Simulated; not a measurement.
## Sb_S in FeAsS (P2_1/c), charge −1

How does the lattice of FeAsS (P2_1/c) respond to Sb_S at charge −1, and which states lie at the filling edge? The model is a cell of 24 host atoms with 1 S taken out and 1 Sb put in.

Method: plane-wave PAW DFT, LDA; relaxation and single points of a defect supercell at fixed charge in a uniform background.

## 1. Starting point

The cell holds 24 atoms: 8 Fe, 8 As, 7 S and 1 Sb. Cell: a = 7.907 Å, b = 6.275 Å, c = 7.890 Å, α = 66.7°, β = 72.5°, γ = 66.5°. It derives from FeAsS (space group P2_1/c). Nearest the centre at fractional (0.519, 0.804, 0.347): Sb24 at 0.00 Å, Fe6 at 2.14 Å, Fe8 at 2.15 Å, Fe1 at 2.16 Å, As11 at 2.37 Å, As9 at 2.98 Å, As14 at 3.01 Å, S20 at 3.10 Å. The cell carries charge −1.

The host's dielectric constants go in as inputs: principal values (21.95, 22.17, 24.24) for the electrons alone, principal values (32.80, 34.47, 35.91) with the ions, computed on the host (DFPT, PBEsol, on the LDA cell), and a cell off the functional's own equilibrium shifts the ionic part.

The cell's shortest repeat is 6.3 Å.

## 2. Relaxing the atoms, LDA

Each atom starts 0.03 Å or so off its site in a random direction. Forces are taken at one point at (¼, ¼, ¼). The cell holds 1 electron more than the neutral one, with a uniform background that keeps it neutral on the whole.

File qm1.relax/input.yaml:

```yaml
crystal:
  lattice:
    - [-2.10569692, 5.54420288, 5.22958476]
    - [3.50863805, 0.0, 5.20205048]
    - [5.61433497, 5.54420288, -0.02753428]
  atoms:
    - { symbol: Fe, position: [0.2501495, 0.95264154, 0.2591486] }
    - { symbol: Fe, position: [0.7501495, 0.45264154, 0.7591486] }
    - { symbol: Fe, position: [0.2498505, 0.54735846, 0.2408514] }
    - { symbol: Fe, position: [0.7498505, 0.04735846, 0.7408514] }
    - { symbol: Fe, position: [0.2591486, 0.03806037, 0.7501495] }
    - { symbol: Fe, position: [0.7591486, 0.53806037, 0.2501495] }
    - { symbol: Fe, position: [0.2408514, 0.46193963, 0.7498505] }
    - { symbol: Fe, position: [0.7408514, 0.96193963, 0.2498505] }
    - { symbol: As, position: [0.17922866, 0.19283249, 0.45363353] }
    - { symbol: As, position: [0.67922866, 0.69283249, 0.95363353] }
    - { symbol: As, position: [0.45363353, 0.67430532, 0.67922866] }
    - { symbol: As, position: [0.95363353, 0.17430532, 0.17922866] }
    - { symbol: As, position: [0.04636647, 0.82569468, 0.82077134] }
    - { symbol: As, position: [0.54636647, 0.32569468, 0.32077134] }
    - { symbol: As, position: [0.32077134, 0.30716751, 0.04636647] }
    - { symbol: As, position: [0.82077134, 0.80716751, 0.54636647] }
    - { symbol: S, position: [0.4812877, 0.19573377, 0.65262121] }
    - { symbol: S, position: [0.9812877, 0.69573377, 0.15262121] }
    - { symbol: S, position: [0.15262121, 0.67035732, 0.4812877] }
    - { symbol: S, position: [0.65262121, 0.17035732, 0.9812877] }
    - { symbol: S, position: [0.34737879, 0.82964268, 0.0187123] }
    - { symbol: S, position: [0.84737879, 0.32964268, 0.5187123] }
    - { symbol: S, position: [0.0187123, 0.30426623, 0.84737879] }
    - { symbol: S, position: [0.5187123, 0.80426623, 0.34737879] }
  supercell: [1, 1, 1]
  defects: [{ substitution: { at: 23, symbol: Sb } }]
total_charge: -1
basis:
  ecutwfc: 420
  xc_grid: 2
hamiltonian:
  xc: lda
  pseudopotentials: { kind: paw, paw: { folder: soft_1 }, xc_functional: pbe }
kpoints:
  mp_grid: { grid: [1, 1, 1], shift: [0.25, 0.25, 0.25] }
scf:
  occupations: { method: fixed }
  max_iter: 60
output:
  forces: true
  charged_corrections:
    epsilon: [[21.97, 0.0, -0.06], [0.0, 24.24, 0.0], [-0.06, 0.0, 22.15]]
    static_epsilon: [[32.93, 0.0, -0.44], [0.0, 35.91, 0.0], [-0.44, 0.0, 34.34]]
relax:
  f_tol: 0.02
  max_steps: 80
  random_displacement: { amplitude: 0.03, seed: 2248 }
checkpoint:
  write: "../qm1.relax.run"
  compress: false
  write_wavefunctions: true
  write_every: 100000
```

Run with:

```bash
> dft run input.yaml --threads 4 --pin off --max-ram 15073MiB --backend cpu --events-out ev --progress --plain --runs-dir out
```

Numbers of over 12 decimals in the logs are rounded to 6 here.

The log of the run:

```text
[... repeated set-up lines and file paths are left out, and long positions are rounded to six places ...]
Engine: dft, aarch64-unknown-linux-gnu
Pseudopotentials: kind: paw
Pseudopotential: Fe, paw, valence charge 16, recommended cutoff 420 eV (normal), soft_1/Fe.paw
Pseudopotential: As, paw, valence charge 15, recommended cutoff 420 eV (normal), soft_1/As.paw
Pseudopotential: S, paw, valence charge 6, recommended cutoff 420 eV (normal), soft_1/S.paw
Pseudopotential: Sb, paw, valence charge 15, recommended cutoff 420 eV (normal), soft_1/Sb.paw
Functional definition: SPW92
  exchange = slater_x
  correlation = pw_c
Crystal: 24 atoms, lattice volume = 324.920 Å³
Basis set: ecut = 420 eV, 6375 PW (Γ), exchange–correlation on 108×90×108 points (8 copies of the dense FFT grid, shifted against one another)
Bands: 184, of which v1, the nominal top of the filled ones, is band 153 counted from 1 (152 counted from 0)
Symmetry: 1 space group operations
k-points: 1
Non-local potential: Fe, projectors of the file, l = 0: 3, l = 1: 2, l = 2: 3, l = 3: 1
Non-local potential: As, projectors of the file, l = 0: 2, l = 1: 2, l = 2: 3, l = 3: 1
Non-local potential: S, projectors of the file, l = 0: 2, l = 1: 2, l = 2: 1
Non-local potential: Sb, projectors of the file, l = 0: 2, l = 1: 2, l = 2: 2, l = 3: 1
PAW form: soft (Blöchl's): semilocal exchange-correlation on the pseudo side does not see the compensation charge
PAW frozen core: Fe, regenerated for the run's functional, and the local potential with it (the file was generated under x = pbe(κ = 0.804, μ = 0.219515), c = pbe(β = 0.066725))
PAW frozen core: As, regenerated for the run's functional, and the local potential with it (the file was generated under x = pbe(κ = 0.804, μ = 0.219515), c = pbe(β = 0.066725))
PAW frozen core: S, regenerated for the run's functional, and the local potential with it (the file was generated under x = pbe(κ = 0.804, μ = 0.219515), c = pbe(β = 0.066725))
PAW frozen core: Sb, regenerated for the run's functional, and the local potential with it (the file was generated under x = pbe(κ = 0.804, μ = 0.219515), c = pbe(β = 0.066725))
PAW one-centre angular grid: Fe, 590 points (default); XC on 64 Gauss nodes
PAW one-centre angular grid: As, 590 points (default); XC on 64 Gauss nodes
PAW one-centre angular grid: S, 110 points (default); XC on 64 Gauss nodes
PAW one-centre angular grid: Sb, 590 points (default); XC on 64 Gauss nodes
Initial density: superposition of atomic densities (chi_scale 0.1, normalization cell, long waves kept (reshape's long-wave potential 0.08 eV rms))
Initial wavefunctions: pseudopotential atomic-orbital guess
Functional: x = slater, c = lda
SCF iter   1: F=—  HF=-86000.414192 eV  |F-HF|=—  |Δ(HF+E_count)|=         —  Δρ=2.24e-1  dr2=2.37e2  ethr=3.10e-3  ⟨swp⟩=5.0  Hψ=566  notcnv=0  defer=24
preconditioner: auto → Resta (q_TF=auto, 2.701 Å⁻¹)  ε∞=9.7  [insulator: Δε(μ)=0.167 eV  Ē_g=8.633 eV  n_scr=114 (ndim 8)  ℏωp=25.4 eV  f_vac=0.000  ε∞_Penn≈9.7]
SCF iter   2: F=—  HF=-86018.451855 eV  |F-HF|=—  |Δ(HF+E_count)|=    1.80e1  Δρ=3.63e-1  dr2=3.54e2  ethr=3.10e-3  ⟨swp⟩=6.0  Hψ=421  notcnv=0  defer=27
SCF iter   3: F=—  HF=-85978.514917 eV  |F-HF|=—  |Δ(HF+E_count)|=    3.99e1  Δρ=1.50e-1  dr2=4.63e1  ethr=3.10e-3  ⟨swp⟩=4.0  Hψ=391  notcnv=0  defer=26
SCF iter   4: F=—  HF=-85988.963798 eV  |F-HF|=—  |Δ(HF+E_count)|=    1.04e1  Δρ=3.05e-1  dr2=4.12e2  ethr=3.10e-3  ⟨swp⟩=4.0  Hψ=418  notcnv=0  defer=29  recentre
SCF iter   5: F=—  HF=-85970.414745 eV  |F-HF|=—  |Δ(HF+E_count)|=    1.85e1  Δρ=6.03e-2  dr2=1.45e1  ethr=3.10e-3  ⟨swp⟩=4.0  Hψ=376  notcnv=0  defer=25
SCF iter   6: F=—  HF=-85969.980325 eV  |F-HF|=—  |Δ(HF+E_count)|=   4.34e-1  Δρ=4.05e-2  dr2=3.93e0  ethr=3.10e-3  ⟨swp⟩=2.0  Hψ=212  notcnv=0  defer=23
SCF iter   7: F=—  HF=-85969.211850 eV  |F-HF|=—  |Δ(HF+E_count)|=   7.68e-1  Δρ=1.25e-2  dr2=5.32e-1  ethr=1.28e-3  ⟨swp⟩=3.0  Hψ=225  notcnv=0  defer=28
SCF iter   8: F=—  HF=-85969.401381 eV  |F-HF|=—  |Δ(HF+E_count)|=   1.90e-1  Δρ=3.63e-2  dr2=4.99e0  ethr=1.74e-4  ⟨swp⟩=3.0  Hψ=318  notcnv=0  defer=29  recentre
SCF iter   9: F=—  HF=-85969.170932 eV  |F-HF|=—  |Δ(HF+E_count)|=   2.30e-1  Δρ=1.09e-2  dr2=4.11e-1  ethr=1.74e-4  ⟨swp⟩=3.0  Hψ=348  notcnv=0  defer=29
SCF iter  10: F=—  HF=-85969.137673 eV  |F-HF|=—  |Δ(HF+E_count)|=   3.33e-2  Δρ=3.59e-3  dr2=4.70e-2  ethr=1.34e-4  ⟨swp⟩=3.0  Hψ=202  notcnv=0  defer=29
SCF iter  11: F=—  HF=-85969.138907 eV  |F-HF|=—  |Δ(HF+E_count)|=   1.23e-3  Δρ=5.09e-3  dr2=9.91e-2  ethr=1.54e-5  ⟨swp⟩=3.0  Hψ=217  notcnv=0  defer=29
SCF iter  12: F=—  HF=-85969.134425 eV  |F-HF|=—  |Δ(HF+E_count)|=   4.48e-3  Δρ=1.17e-3  dr2=5.64e-3  ethr=1.54e-5  ⟨swp⟩=3.0  Hψ=205  notcnv=0  defer=29
SCF iter  13: F=—  HF=-85969.134590 eV  |F-HF|=—  |Δ(HF+E_count)|=   1.65e-4  Δρ=8.54e-4  dr2=2.37e-3  ethr=1.84e-6  ⟨swp⟩=2.0  Hψ=239  notcnv=0  defer=29
SCF iter  14: F=—  HF=-85969.134805 eV  |F-HF|=—  |Δ(HF+E_count)|=   2.16e-4  Δρ=1.28e-3  dr2=6.46e-3  ethr=7.76e-7  ⟨swp⟩=2.0  Hψ=217  notcnv=0  defer=29  recentre
SCF iter  15: F=—  HF=-85969.134556 eV  |F-HF|=—  |Δ(HF+E_count)|=   2.50e-4  Δρ=6.43e-4  dr2=1.54e-3  ethr=7.76e-7  ⟨swp⟩=2.0  Hψ=212  notcnv=0  defer=29
SCF iter  16: F=—  HF=-85969.134471 eV  |F-HF|=—  |Δ(HF+E_count)|=   8.46e-5  Δρ=3.23e-4  dr2=4.07e-4  ethr=5.03e-7  ⟨swp⟩=2.0  Hψ=189  notcnv=0  defer=29
SCF iter  17: F=—  HF=-85969.134450 eV  |F-HF|=—  |Δ(HF+E_count)|=   2.09e-5  Δρ=1.13e-4  dr2=4.64e-5  ethr=1.33e-7  ⟨swp⟩=2.0  Hψ=173  notcnv=0  defer=29
SCF iter  18: F=—  HF=-85969.134449 eV  |F-HF|=—  |Δ(HF+E_count)|=   1.33e-6  Δρ=1.19e-4  dr2=4.85e-5  ethr=1.52e-8  ⟨swp⟩=2.0  Hψ=222  notcnv=0  defer=29
SCF iter  19: F=—  HF=-85969.134450 eV  |F-HF|=—  |Δ(HF+E_count)|=   1.40e-6  Δρ=1.34e-4  dr2=6.76e-5  ethr=1.52e-8  ⟨swp⟩=2.0  Hψ=205  notcnv=0  defer=29
SCF iter  20: F=—  HF=-85969.134451 eV  |F-HF|=—  |Δ(HF+E_count)|=   5.00e-7  Δρ=1.21e-4  dr2=5.50e-5  ethr=1.52e-8  ⟨swp⟩=2.0  Hψ=194  notcnv=0  defer=29
SCF iter  21: F=-85969.134444 eV  HF=-85969.134450 eV  |F-HF|=5.40e-6  |Δ(HF+E_count)|=   1.22e-6  Δρ=4.82e-5  dr2=8.78e-6  ethr=3.27e-9  ⟨swp⟩=4.0  Hψ=650  notcnv=0
SCF 1 converged in 21 iterations: F = -85969.134444 eV  dr2 = 8.78e-6
  greatest PAW one-centre occupation: 1.001 electrons in one spin orbital (limit 2), on the Fe atom at site 5 (counted from 0), in its partial waves of l = 1
relax step   1: F+E_penalty+E_count = -85969.13444412 eV  Δ(F+E_penalty+E_count) = +0.000e0 eV  max|allowed force component| = 6.540e0 eV/Å  Δτ_max = 0.0000 Å  (21 SCF iters, dr2 threshold 1.00e-5 eV, accepted)
[... the SCF cycles and remarks between the steps are left out from here to the last step ...]
relax step   2: F+E_penalty+E_count = -85970.89784080 eV  Δ(F+E_penalty+E_count) = -1.763e0 eV  max|allowed force component| = 7.201e-1 eV/Å  Δτ_max = 0.1968 Å  (13 SCF iters, dr2 threshold 1.00e-4 eV, accepted)
relax step   3: F+E_penalty+E_count = -85971.03901050 eV  Δ(F+E_penalty+E_count) = -1.412e-1 eV  max|allowed force component| = 2.984e-1 eV/Å  Δτ_max = 0.0578 Å  (11 SCF iters, dr2 threshold 3.24e-5 eV, accepted)
relax step   4: F+E_penalty+E_count = -85971.05927238 eV  Δ(F+E_penalty+E_count) = -2.026e-2 eV  max|allowed force component| = 1.124e-1 eV/Å  Δτ_max = 0.0112 Å  (9 SCF iters, dr2 threshold 5.56e-6 eV, accepted)
relax step   5: F+E_penalty+E_count = -85971.06247265 eV  Δ(F+E_penalty+E_count) = -3.200e-3 eV  max|allowed force component| = 2.003e-2 eV/Å  Δτ_max = 0.0083 Å  (9 SCF iters, dr2 threshold 1.80e-6 eV, accepted)
SCF iter   1: F=—  HF=-85971.062263 eV  |F-HF|=—  |Δ(HF+E_count)|=         —  Δρ=2.22e-4  dr2=1.14e-4  ethr=5.53e-7  ⟨swp⟩=4.0  Hψ=352  notcnv=0  defer=29
SCF iter   2: F=—  HF=-85971.062331 eV  |F-HF|=—  |Δ(HF+E_count)|=   6.82e-5  Δρ=3.03e-4  dr2=3.26e-4  ethr=3.74e-8  ⟨swp⟩=2.0  Hψ=234  notcnv=0  defer=24
SCF iter   3: F=—  HF=-85971.062360 eV  |F-HF|=—  |Δ(HF+E_count)|=   2.94e-5  Δρ=4.34e-4  dr2=7.30e-4  ethr=3.74e-8  ⟨swp⟩=2.0  Hψ=303  notcnv=0  defer=26
SCF iter   4: F=—  HF=-85971.062304 eV  |F-HF|=—  |Δ(HF+E_count)|=   5.65e-5  Δρ=9.04e-5  dr2=3.05e-5  ethr=3.74e-8  ⟨swp⟩=2.0  Hψ=215  notcnv=0  defer=24
SCF iter   5: F=—  HF=-85971.062562 eV  |F-HF|=—  |Δ(HF+E_count)|=   2.58e-4  Δρ=3.30e-5  dr2=3.53e-6  ethr=9.97e-9  ⟨swp⟩=2.0  Hψ=197  notcnv=0  defer=24
SCF iter   6: F=—  HF=-85971.062562 eV  |F-HF|=—  |Δ(HF+E_count)|=   1.78e-7  Δρ=2.56e-5  dr2=2.08e-6  ethr=1.15e-9  ⟨swp⟩=2.0  Hψ=214  notcnv=0  defer=24
SCF iter   7: F=—  HF=-85971.062562 eV  |F-HF|=—  |Δ(HF+E_count)|=   1.27e-7  Δρ=1.53e-5  dr2=8.34e-7  ethr=6.79e-10  ⟨swp⟩=2.0  Hψ=201  notcnv=0  defer=24
SCF iter   8: F=—  HF=-85971.062562 eV  |F-HF|=—  |Δ(HF+E_count)|=   3.97e-8  Δρ=6.59e-6  dr2=1.04e-7  ethr=2.73e-10  ⟨swp⟩=2.0  Hψ=218  notcnv=0  defer=24
SCF iter   9: F=-85971.062562 eV  HF=-85971.062562 eV  |F-HF|=3.03e-8  |Δ(HF+E_count)|=   1.71e-8  Δρ=4.16e-6  dr2=4.31e-8  ethr=3.27e-11  ⟨swp⟩=4.0  Hψ=615  notcnv=0
SCF 6 converged in 9 iterations: F = -85971.062562 eV  dr2 = 4.31e-8
relax step   6: F+E_penalty+E_count = -85971.06256163 eV  Δ(F+E_penalty+E_count) = -8.898e-5 eV  max|allowed force component| = 5.295e-3 eV/Å  Δτ_max = 0.0021 Å  (9 SCF iters, accepted)
NSCF: frozen V_eff on 1 k-points
the band table was solved once a step of the walk had ended and its energy, with any forces and stress, was formed, with the checks that follow a solve (772 applications of the Hamiltonian). They found nothing against the state; [...]
SCF converged after 9 iterations
Free energy (F): -85971.062562 eV
Harris-Foulkes:  -85971.062562 eV  (|F-HF|=3.03e-8)
Internal energy: -85971.062562 eV  (E = F + TS)
E sigma→0 (E₀):  -85971.062562 eV
Fermi energy:    14.739658 eV
--- Per-component energies (eV) ---
  E_band       = -3252.072576
  E_kinetic    = 4465.747539
  E_local      = -37095.629266  (includes V_loc(G=0)·N_el)
  E_nonlocal   = -121.748920
  E_hartree    = 17986.140081
  E_xc         = -2214.975088
  E_vxc        = -2474.829357  (∫ρ·V_xc dr)
  E_paw        = -34471.342151  (= ΣΔE_a)
  E_vpaw       = -3997.883690  (= ΣTr[D̂ρ^β])
  E_aug_tail   = -0.007407  (compensation charges beyond the density's cutoff)
  E_ewald      = -34540.692667
  E_core_change = 21.445317  (= ΣΔE_core)
  E_smearing   = -0.000000  (= −TS)
  E_closure    = 0.000000  (closes the sum)
  E_deformation_potential = -22.391324  (in the stress; not in F)
  Σ components = -85971.062562   (vs F -85971.062562, Δ=0.00e0)
--- Forces (eV/Å), atoms counted from 1 ---
  atom   1  Fe    -0.00121298    -0.00296102     0.00078099
  atom   2  Fe     0.00207288     0.00005873    -0.00001294
  atom   3  Fe     0.00141204     0.00076089     0.00090837
  atom   4  Fe     0.00003081     0.00204513    -0.00122644
  atom   5  Fe     0.00112069     0.00234426     0.00221964
  atom   6  Fe    -0.00047946    -0.00189476    -0.00052513
  atom   7  Fe     0.00212393     0.00227448     0.00114279
  atom   8  Fe    -0.00358859    -0.00042600     0.00095724
  atom   9  As    -0.00143594    -0.00039281    -0.00134164
  atom  10  As     0.00374368     0.00047159    -0.00103257
  atom  11  As    -0.00137634    -0.00230654    -0.00465916
  atom  12  As    -0.00074471     0.00365366    -0.00154373
  atom  13  As    -0.00351565    -0.00101412    -0.00025055
  atom  14  As    -0.00054846     0.00024772    -0.00268747
  atom  15  As     0.00007456    -0.00481331    -0.00109700
  atom  16  As    -0.00158496    -0.00134511    -0.00129911
  atom  17  S      0.00089235    -0.00207252     0.00135341
  atom  18  S     -0.00129068    -0.00023732    -0.00084271
  atom  19  S     -0.00026726     0.00180316     0.00223673
  atom  20  S      0.00010513     0.00191489    -0.00064150
  atom  21  S     -0.00396752    -0.00156231    -0.00067883
  atom  22  S      0.00235003     0.00529531     0.00143521
  atom  23  S      0.00317035    -0.00198056     0.00306143
  atom  24  Sb     0.00286513     0.00013645     0.00375786
  max |Σ_I F_I| component: 5.10e-5 eV/Å
--- Charged-cell corrections in eV (Makov–Payne, q = -1.000 e, ε = [[32.930, 0.000, -0.440], [0.000, 35.910, 0.000], [-0.440, 0.000, 34.340]]) ---
  F (periodic)     = -85971.062562  (uncorrected; the corrections below are reported, never added to it)
  E_corr1          = +0.086556  (monopole, q²α_M/2ε̄L, of the cell on which ε is isotropic)
  F Makov-Payne    = -85970.976005  (F + E_corr1; no measured alignment; for a localised charge, not one spread in a band: unchecked)
  no potential alignment in this run, which stands beside a crystal: run the host's input off dft write-host-input, and read the two finished runs by dft place-levels (neither reads a slab, a wire or a sheet, whose cell leaves a vacuum)
--- Band table (eV) ---
  k-point 0: bands = ["-71.1479", "-71.1473", "-71.1446", "-71.1303", [... 176 left out ...] "20.4861", "21.2914", "21.7119", "21.8591"]
--- Relaxed structure (6 steps of the walk, 6 accepted, 0 SCFs on fresh bases) ---
  F+E_penalty+E_count = -85971.06256163 eV   max|allowed force component| = 5.295e-3 eV/Å
  atoms:
    - { symbol: Fe, position: [0.228859, 0.962887, 0.255211] }
    - { symbol: Fe, position: [0.748138, 0.452451, 0.759924] }
    - { symbol: Fe, position: [0.250359, 0.546622, 0.238493] }
    - { symbol: Fe, position: [0.749827, 0.048060, 0.737883] }
    - { symbol: Fe, position: [0.255416, 0.039612, 0.752641] }
    - { symbol: Fe, position: [0.771605, 0.525506, 0.241197] }
    - { symbol: Fe, position: [0.239004, 0.461646, 0.750765] }
    - { symbol: Fe, position: [0.755189, 0.970844, 0.240510] }
    - { symbol: As, position: [0.172906, 0.191816, 0.454647] }
    - { symbol: As, position: [0.679091, 0.690057, 0.954158] }
    - { symbol: As, position: [0.446627, 0.658736, 0.706977] }
    - { symbol: As, position: [0.951772, 0.177721, 0.171476] }
    - { symbol: As, position: [0.045446, 0.832006, 0.818537] }
    - { symbol: As, position: [0.547453, 0.332130, 0.316975] }
    - { symbol: As, position: [0.318537, 0.308050, 0.047162] }
    - { symbol: As, position: [0.822263, 0.810287, 0.541682] }
    - { symbol: S, position: [0.481766, 0.189741, 0.649737] }
    - { symbol: S, position: [0.985328, 0.689652, 0.146409] }
    - { symbol: S, position: [0.149980, 0.666099, 0.480224] }
    - { symbol: S, position: [0.655880, 0.163431, 0.981374] }
    - { symbol: S, position: [0.343053, 0.840673, 0.020804] }
    - { symbol: S, position: [0.844874, 0.337355, 0.515800] }
    - { symbol: S, position: [0.014245, 0.314464, 0.845135] }
    - { symbol: Sb, position: [0.508274, 0.811588, 0.362855] }
```

Run time: 39 s. Hardware: 4 threads of Arm Neoverse N1, shared host; peak memory 0.7 GiB; 2.4 min of CPU time.

Step by step:

| step | energy less that of the first step (eV) | largest force component (eV/Å) |
| --- | --- | --- |
| 1 | 0.0000 | 6.5403 |
| 2 | -1.7634 | 0.7201 |
| 3 | -1.9046 | 0.2984 |
| 4 | -1.9248 | 0.1124 |
| 5 | -1.9280 | 0.0200 |
| 6 | -1.9281 | 0.0053 |

The atoms that moved most (Å, from the sites as typed, ahead of the random displacement, the mean shift of all atoms taken out):

| atom | dx | dy | dz | length |
| --- | --- | --- | --- | --- |
| As11 | 0.112 | 0.125 | -0.116 | 0.204 |
| Fe1 | 0.055 | -0.130 | -0.055 | 0.151 |
| Fe8 | -0.055 | 0.038 | 0.124 | 0.141 |
| Sb24 | 0.131 | 0.038 | -0.014 | 0.137 |
| Fe6 | -0.124 | 0.029 | 0.003 | 0.128 |
| S18 | -0.069 | -0.002 | -0.008 | 0.069 |
| S21 | 0.056 | -0.002 | 0.037 | 0.067 |
| As12 | -0.032 | -0.043 | 0.011 | 0.055 |

Final coordinates:

```xyz
24
Lattice="-2.1057 5.5442 5.2296 3.5086 0.0000 5.2021 5.6143 5.5442 -0.0275" Properties=species:S:1:pos:R:3 pbc="T T T"
Fe    4.3294    2.6838    6.1988
Fe    4.2786    8.3610    6.2452
Fe    2.7297    2.7103    4.1463
Fe    2.7324    8.2482    4.1510
Fe    3.8267    5.5889    1.5211
Fe    1.5732    5.6152    6.7622
Fe    5.3315    5.4875    3.6307
Fe    3.1664    5.5204    8.9931
As    2.8615    3.4793    1.8895
As    6.3482    9.0551    7.1148
As    5.3400    6.3958    5.7430
As   -0.4179    6.2275    5.8972
As    7.4191    4.7901    4.5433
As    1.7922    4.7926    4.5820
As    0.6749    2.0275    3.2670
As    4.1528    7.5620    8.5003
S     3.2991    6.2733    3.4886
S     1.1669    6.2746    8.7364
S     4.7174    3.4940    4.2362
S     4.7021    9.0773    4.2531
S     2.3440    2.0173    6.1667
S     2.3005    7.5439    6.1591
S     5.8182    4.7646    1.6871
Sb    3.8145    4.8297    6.8700
```

The largest force component ends at 0.0053 eV/Å, within the tolerance of 0.02 eV/Å. The energy fell by 1.93 eV, counted from the randomly displaced start.

Neighbours of Sb24 at the end:

| atom | distance (Å) |
| --- | --- |
| Fe1 | 2.307 |
| Fe8 | 2.325 |
| Fe6 | 2.377 |
| As11 | 2.460 |
| As9 | 2.899 |
| As14 | 3.054 |
| S19 | 3.088 |
| S20 | 3.161 |
| S22 | 3.188 |
| As16 | 3.200 |

[end of part 1 of 2]

[Logs are printed without paths, hosts, clocks, repeated set-up lines and the standing remarks that a program may print on its own settings, such as how far it seeks lower states.]

[Hosts, paths, dates, database ids (printed as entryN), source tags and the programs' standing remarks are cut or masked in the printed files.]

[A defect's name tells the site on which it was built; relaxed atoms can leave that site.]

[For some hosts the program warned that the k-mesh of the response run may be too coarse for force constants and the static dielectric constant; such warnings are not shown here.]
